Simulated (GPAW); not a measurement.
# Calculated records

**Near-edge structure at the Mo L₃ edge of Mo on a W site in BW**

The cell holds 28 atoms: 1 Mo, 13 W and 14 B. Its edges and angles: a = 7.040 Å, b = 7.075 Å, c = 7.075 Å, α = 73.7°, β = 65.8°, γ = 65.8°. It derives from BW. Mo on a W site, neutral, in a 28-site supercell of BW, atoms relaxed; then relaxed.

```yaml
method: X-ray absorption from dipole matrix elements to empty bands, plane-wave PAW LDA (and 2 further levels or steps)
program: GPAW 26.7.0
settings_of_one_run: absorber element Mo, edge L3, core hole XCH, cutoff 400 eV, 4×4×4 k-mesh, smearing width 0.1 eV, charge keyword -1 e, hole distance 7.04 Å, k mesh spectrum 5×5×5, empty bands 207, core width tabulated 1.78 eV
cost: 7 runs, 1.8 h in all on 4 MPI ranks of Arm Neoverse V2, shared host (the runs of this entry)
notes: Only the L₃ part is meant: spin–orbit coupling of the core level isn’t computed and the L₂ copy isn’t added. The script folds with a Gaussian, whereas the core hole’s own line is a Lorentzian, so the onset is too steep and the first peak too high.
absorber_and_edge: Mo L₃, atom 1 of the ground-state input (counted from 1)
surroundings: 4 B at 2.32 Å, 2 B at 2.35 Å and 1 B at 2.50 Å (7-fold; the defect atom itself)
highest_intensity_below_24_ev: 1.2 eV above the zero, height 3.44
```

The Mo L₃ edge of atom 1, with 4 B at 2.32 Å, 2 B at 2.35 Å and 1 B at 2.50 Å (7-fold; the defect atom itself), has its highest intensity of the first 24 eV at 1.2 eV above the zero, 3.4 times the mean level of the first 20 eV (Gaussian full width 1.78 eV up to 4 eV, rising linearly to 3.5 eV at 25 eV). The B K spectra of the 2 sites differ in shape by up to 2 % r.m.s. after the best shift, and their zeros spread over 0.03 eV.

[Logs are printed without paths, hosts, clocks, repeated set-up lines and the standing remarks that a program may print on its own settings, such as how far it seeks lower states.]

[Hosts, paths, dates, database ids (printed as entryN), source tags and the programs' standing remarks are cut or masked in the printed files.]

[Lists of maxima count a maximum above −3 eV only where it reaches 4 % of the highest in the window and stands out from its surroundings by 2 % of it (1.5 % where it reaches 55 %); shoulders and weaker maxima are passed over, and of the rest the first, up to two pre-edge ones and the few strongest are named.]
